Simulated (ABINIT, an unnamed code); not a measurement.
# ZrSe2 (P-3m1): zone-centre phonons

Aim: the zone-centre modes of ZrSe2 (P-3m1).

Method: DFT LDA, scalar-relativistic, plane waves, JTH PAW pseudopotentials, in ABINIT 10.8.3.

## 1. The structure

Symmetry: P-3m1, No. 164, trigonal system. Conventional cell: a = 3.694 Å, b = 3.694 Å, c = 5.948 Å, α = 90.00°, β = 90.00°, γ = 120.00°. Zr has 6 Se at 2.66 Å nearest. Nearest to Se lie 3 Zr at 2.66 Å. Farther neighbours and most contacts between anions are not listed.

Coordinates:

```cif
data_structure
_symmetry_space_group_name_H-M 'P-3m1'
_symmetry_Int_Tables_number 164
_cell_length_a 3.6938
_cell_length_b 3.6938
_cell_length_c 5.9483
_cell_angle_alpha 90.000
_cell_angle_beta 90.000
_cell_angle_gamma 120.000
_cell_volume 70.28
loop_
_atom_site_label
_atom_site_type_symbol
_atom_site_symmetry_multiplicity
_atom_site_Wyckoff_symbol
_atom_site_fract_x
_atom_site_fract_y
_atom_site_fract_z
_atom_site_occupancy
Zr1 Zr 1 a 0.00000 0.00000 0.00000 1
Se1 Se 2 d 0.66667 0.33333 0.73378 1
```

## 2. Relaxing the cell and atoms

The harmonic expansion needs vanishing forces, and a free crystal bears no stress, so cell and atoms are brought to rest. Stress is more sensitive to the basis than forces are: the last 3 Ha under the cutoff are smoothed with ecutsm, and the cutoff is raised above that of the later runs.

The starting cell comes from a relaxation made beforehand in the unnamed code (LDA, PAW).

The input, relax.abi:

```
# relaxation
ionmov 2
optcell 2
dilatmx 1.08
ntime 40
tolmxf 1.0d-05
tolvrs 1.0d-14
prtwf 0
prtden 0
chksymtnons 0

# basis, mesh and filling
ecut 24.0
ecutsm 3.0
pawecutdg 48.0
ngkpt 9 9 6
nshiftk 1
shiftk 0.0 0.0 0.0
istwfk *1
occopt 7
tsmear 0.01
nband 19
nstep 100
diemac 1000000.0
prtebands 0
prtgsr 0

# cell and atoms
acell 6.980177912 6.980177912 11.2406877
rprim 
    1.0 0.0 0.0
    -0.5 0.8660254038 0.0
    0.0 0.0 1.0
ntypat 2
znucl 40 34
natom 3
typat 1 2 2
xred 
    0.0 0.0 0.0
    2/3 1/3 0.7337809834
    1/3 2/3 0.2662190166
pp_dirpath "./pseudo"
pseudos "Zr.xml, Se.xml"
```

On the command line:

```console
> OMP_NUM_THREADS=1 mpirun -n 4 abinit relax.abi > relax.log
```

Numbers of over 12 decimals in the logs are rounded to 6 here.

relax.abo, the main output file:

```text
[banners, grids, parts of the stress and lines that vanish by symmetry left out]
- input  file    -> relax.abi
- output file    -> relax.abo
- root for input  files -> relaxi
[...]
Symmetries : space group P-3 m 1 (#164); Bravais hP (primitive hexag.)
[...]
mpw =        3381          nfft =       69984          nkpt =          62
[...]
== DATASET  1 ==================================================================
[...]
cutoff_energies: {ecut:  24.0, pawecutdg:  48.0, }
[...]
ETOT  1  -67.135200164147    -6.714E+01 1.845E-01 1.541E+01
 ETOT  2  -67.181915655509    -4.672E-02 2.328E-02 2.632E+00
 ETOT  3  -67.177999954879     3.916E-03 8.655E-03 3.287E-01
 ETOT  4  -67.177858133756     1.418E-04 2.552E-03 2.088E-02
 ETOT  5  -67.177786911967     7.122E-05 1.120E-03 1.882E-03
[...]
At SCF step   16       nres2   =  5.54E-15 < tolvrs=  1.00E-14 =>converged.
[...]
sigma(1 1)=  4.59694000E-06  sigma(3 2)=  0.00000000E+00
  sigma(2 2)=  4.59693971E-06  sigma(3 1)=  0.00000000E+00
  sigma(3 3)= -2.10144650E-06  sigma(2 1)=  0.00000000E+00
[...]
convergence: {deltae:  2.160E-12, res2:  5.542E-15, residm:  1.755E-05, diffor: null, }
etotal    :  -6.71777813E+01
[...]
ETOT  1  -67.177784062745    -6.718E+01 2.986E-01 4.646E-04
[...]
At SCF step   12       nres2   =  2.26E-15 < tolvrs=  1.00E-14 =>converged.
[...]
sigma(1 1)=  3.97172706E-06  sigma(3 2)=  0.00000000E+00
  sigma(2 2)=  3.97172677E-06  sigma(3 1)=  0.00000000E+00
  sigma(3 3)= -2.12471495E-06  sigma(2 1)=  0.00000000E+00
[...]
convergence: {deltae: -1.421E-14, res2:  2.263E-15, residm:  5.185E-07, diffor: null, }
etotal    :  -6.71777820E+01
[...]
ETOT  1  -67.177937151115    -6.718E+01 3.971E+01 3.567E-02
[...]
At SCF step   14       nres2   =  7.84E-16 < tolvrs=  1.00E-14 =>converged.
[...]
sigma(1 1)= -1.17411527E-06  sigma(3 2)=  0.00000000E+00
  sigma(2 2)= -1.17411557E-06  sigma(3 1)=  0.00000000E+00
  sigma(3 3)= -1.42489596E-06  sigma(2 1)=  0.00000000E+00
[...]
convergence: {deltae: -1.705E-13, res2:  7.838E-16, residm:  2.121E-08, diffor: null, }
etotal    :  -6.71777855E+01
[...]
ETOT  1  -67.177785712279    -6.718E+01 1.420E-07 3.319E-05
[...]
At SCF step   11       nres2   =  3.23E-15 < tolvrs=  1.00E-14 =>converged.
[...]
sigma(1 1)= -9.47735712E-07  sigma(3 2)=  0.00000000E+00
  sigma(2 2)= -9.47736008E-07  sigma(3 1)=  0.00000000E+00
  sigma(3 3)= -7.58302642E-07  sigma(2 1)=  0.00000000E+00
[...]
convergence: {deltae: -5.684E-14, res2:  3.227E-15, residm:  2.176E-08, diffor: null, }
etotal    :  -6.71777856E+01
[...]
ETOT  1  -67.177787284630    -6.718E+01 4.763E-08 3.354E-04
[...]
sigma(1 1)= -2.82384881E-08  sigma(3 2)=  0.00000000E+00
  sigma(2 2)= -2.82387841E-08  sigma(3 1)=  0.00000000E+00
[...]
convergence: {deltae: -1.918E-12, res2:  1.016E-15, residm:  8.540E-11, diffor: null, }
etotal    :  -6.71777858E+01
[...]
ETOT  1  -67.177785811870    -6.718E+01 1.228E-08 1.719E-06
[...]
convergence: {deltae:  6.537E-13, res2:  1.970E-15, residm:  1.711E-11, diffor: null, }
etotal    :  -6.71777858E+01
[...]
ETOT  1  -67.177786629369    -6.718E+01 9.743E+00 2.409E-04
[...]
convergence: {deltae:  1.137E-13, res2:  4.725E-15, residm:  1.082E-09, diffor: null, }
etotal    :  -6.71777859E+01
[...]
ETOT  1  -67.177787068136    -6.718E+01 1.861E-05 3.314E-04
[...]
convergence: {deltae:  1.705E-13, res2:  1.774E-15, residm:  7.387E-10, diffor: null, }
etotal    :  -6.71777860E+01
[...]
ETOT  1  -67.177787027964    -6.718E+01 1.259E-03 2.661E-04
[...]
At SCF step   11       nres2   =  9.63E-15 < tolvrs=  1.00E-14 =>converged.
[...]
sigma(2 2)=  1.38426402E-07  sigma(3 1)=  0.00000000E+00
  sigma(3 3)=  1.20439819E-07  sigma(2 1)=  0.00000000E+00
[...]
convergence: {deltae: -1.904E-12, res2:  9.632E-15, residm:  3.776E-10, diffor: null, }
etotal    :  -6.71777860E+01
[...]
ETOT  1  -67.177786051557    -6.718E+01 1.609E-07 8.571E-06
[...]
ETOT 10  -67.177786009571     2.174E-12 1.863E-10 2.417E-14
 ETOT 11  -67.177786009573    -1.663E-12 3.361E-10 1.461E-15
 At SCF step   11       nres2   =  1.46E-15 < tolvrs=  1.00E-14 =>converged.
[...]
sigma(1 1)=  1.61873609E-08  sigma(3 2)=  0.00000000E+00
  sigma(2 2)=  1.61870645E-08  sigma(3 1)=  0.00000000E+00
  sigma(3 3)=  7.08705967E-09  sigma(2 1)=  0.00000000E+00
[...]
convergence: {deltae: -1.663E-12, res2:  1.461E-15, residm:  3.361E-10, diffor: null, }
etotal    :  -6.71777860E+01
[...]
At Broyd/MD step  10, gradients are converged :
[...]
sigma(1 1)=  1.61873609E-08  sigma(3 2)=  0.00000000E+00
  sigma(2 2)=  1.61870645E-08  sigma(3 1)=  0.00000000E+00
  sigma(3 3)=  7.08705967E-09  sigma(2 1)=  0.00000000E+00
[...]
- sigma(1 1)=  4.76248601E-04  sigma(3 2)=  0.00000000E+00
- sigma(2 2)=  4.76239879E-04  sigma(3 1)=  0.00000000E+00
- sigma(3 3)=  2.08508494E-04  sigma(2 1)=  0.00000000E+00
[...]
fcart      5.1506229853E-29 -8.9211407011E-29 -0.0000000000E+00
           strten      1.6187360941E-08  1.6187064480E-08  7.0870596735E-09
================================================================================

[key lines of the parts left out:]
pressure_GPa:  -3.8700E-04
Total energy DC (eV): -2.29907073312787E+05
```

Elapsed: 8 min, on 4 MPI ranks of Intel Xeon at 2.70GHz, shared host.

Step by step:

| step | energy less that of the first step (eV) | largest force (eV/Å) | volume (Å³) |
| --- | --- | --- | --- |
| 1 | 0.0000 | 0.0131 | 70.28 |
| 2 | 0.0000 | 0.0132 | 70.27 |
| 3 | -0.0001 | 0.0111 | 70.14 |
| 4 | -0.0001 | 0.0084 | 70.14 |
| 5 | -0.0001 | 0.0021 | 70.15 |
| 6 | -0.0001 | 0.0017 | 70.15 |
| 7 | -0.0001 | 0.0011 | 70.14 |
| 8 | -0.0001 | 0.0014 | 70.12 |
| 9 | -0.0001 | 0.0006 | 70.11 |
| 10 | -0.0001 | 0.0001 | 70.10 |

| conventional cell, symmetrised | before | after | change |
| --- | --- | --- | --- |
| a (Å) | 3.694 | 3.689 | -0.1 % |
| b (Å) | 3.694 | 3.689 | -0.1 % |
| c (Å) | 5.948 | 5.950 | +0.0 % |
| volume (Å³/atom) | 23.43 | 23.37 | -0.3 % |

Final coordinates:

```xyz
3
Lattice="3.6886 0.0000 0.0000 -1.8443 3.1944 0.0000 0.0000 0.0000 5.9497" Properties=species:S:1:pos:R:3 pbc="T T T"
Zr    0.0000    0.0000    0.0000
Se    1.8443    1.0648    4.3626
Se    0.0000    2.1296    1.5872
```

Numbers from this step:

```
volume per atom   : 23.37 Å³
pressure          : -3.87e-4 GPa
gap on the k-mesh : 0 eV
```

The volume changes by -0.3 % from the cell with which this run began.

## 3. Ground state

The response is built on these wavefunctions, so the potential is converged far more tightly than an energy would need. Occupations are smeared.

The input, gs.abi:

```
# ground state
tolvrs 1.0d-16
prtden 1
prtwf 1

# basis, mesh and filling
ecut 18.0
pawecutdg 36.0
ngkpt 9 9 6
nshiftk 1
shiftk 0.0 0.0 0.0
istwfk *1
occopt 7
tsmear 0.01
nband 19
nstep 100
diemac 1000000.0
prtebands 0
prtgsr 0

# cell and atoms
acell 6.970406572 6.970406572 11.24336302
rprim 
    1.0 0.0 0.0
    -0.5 0.8660254038 0.0
    0.0 0.0 1.0
ntypat 2
znucl 40 34
natom 3
typat 1 2 2
xred 
    0.0 0.0 0.0
    2/3 1/3 0.7332368468
    1/3 2/3 0.2667631532
pp_dirpath "./pseudo"
pseudos "Zr.xml, Se.xml"
```

On the command line:

```console
> OMP_NUM_THREADS=1 mpirun -n 4 abinit gs.abi > gs.log
```

gs.abo, the main output file:

```text
[banners, grids, parts of the stress and lines that vanish by symmetry left out]
- input  file    -> gs.abi
- output file    -> gs.abo
- root for input  files -> gsi
[...]
Symmetries : space group P-3 m 1 (#164); Bravais hP (primitive hexag.)
[...]
mpw =        1762          nfft =       40500          nkpt =          62
[...]
== DATASET  1 ==================================================================
[...]
cutoff_energies: {ecut:  18.0, pawecutdg:  36.0, }
[...]
ETOT  1  -67.089315152942    -6.709E+01 7.181E-01 9.141E+00
 ETOT  2  -67.181456418688    -9.214E-02 3.405E-02 1.852E+00
 ETOT  3  -67.177724675208     3.732E-03 2.008E-03 2.854E-01
 ETOT  4  -67.177640463469     8.421E-05 1.931E-03 2.392E-02
 ETOT  5  -67.177490003709     1.505E-04 7.859E-04 1.289E-03
[...]
ETOT 18  -67.177486606285     2.274E-13 5.937E-06 2.853E-16
 ETOT 19  -67.177486606286    -6.111E-13 3.196E-06 6.711E-18
 At SCF step   19       nres2   =  6.71E-18 < tolvrs=  1.00E-16 =>converged.
[...]
sigma(1 1)=  5.95381909E-07  sigma(3 2)=  0.00000000E+00
  sigma(2 2)=  5.95381613E-07  sigma(3 1)=  0.00000000E+00
  sigma(3 3)=  5.14169552E-07  sigma(2 1)=  0.00000000E+00
[...]
convergence: {deltae: -6.111E-13, res2:  6.711E-18, residm:  3.196E-06, diffor: null, }
etotal    :  -6.71774866E+01
[...]
sigma(1 1)=  5.95381909E-07  sigma(3 2)=  0.00000000E+00
  sigma(2 2)=  5.95381613E-07  sigma(3 1)=  0.00000000E+00
  sigma(3 3)=  5.14169552E-07  sigma(2 1)=  0.00000000E+00
[...]
- sigma(1 1)=  1.75167405E-02  sigma(3 2)=  0.00000000E+00
- sigma(2 2)=  1.75167318E-02  sigma(3 1)=  0.00000000E+00
- sigma(3 3)=  1.51273905E-02  sigma(2 1)=  0.00000000E+00
[...]
fcart     -0.0000000000E+00 -2.3789708537E-28 -0.0000000000E+00
           strten      5.9538190900E-07  5.9538161252E-07  5.1416955177E-07
================================================================================

[key lines of the parts left out:]
pressure_GPa:  -1.6720E-02
Total energy DC (eV): -2.29907065165609E+05
```

Run time: 34 s. Hardware: 4 MPI ranks.

This step gave:

```
pressure : -0.01672 GPa
```

The cell stands at -0.017 GPa, close enough for phonons.

(Continued in part 2 of 3.)

[Host names and launcher messages were left out of these logs when they were recorded.]

[Logs are printed without paths, hosts, clocks, repeated set-up lines and the standing remarks that a program may print on its own settings, such as how far it seeks lower states.]

[Hosts, paths, dates, database ids (printed as entryN), source tags and the programs' standing remarks are cut or masked in the printed files.]
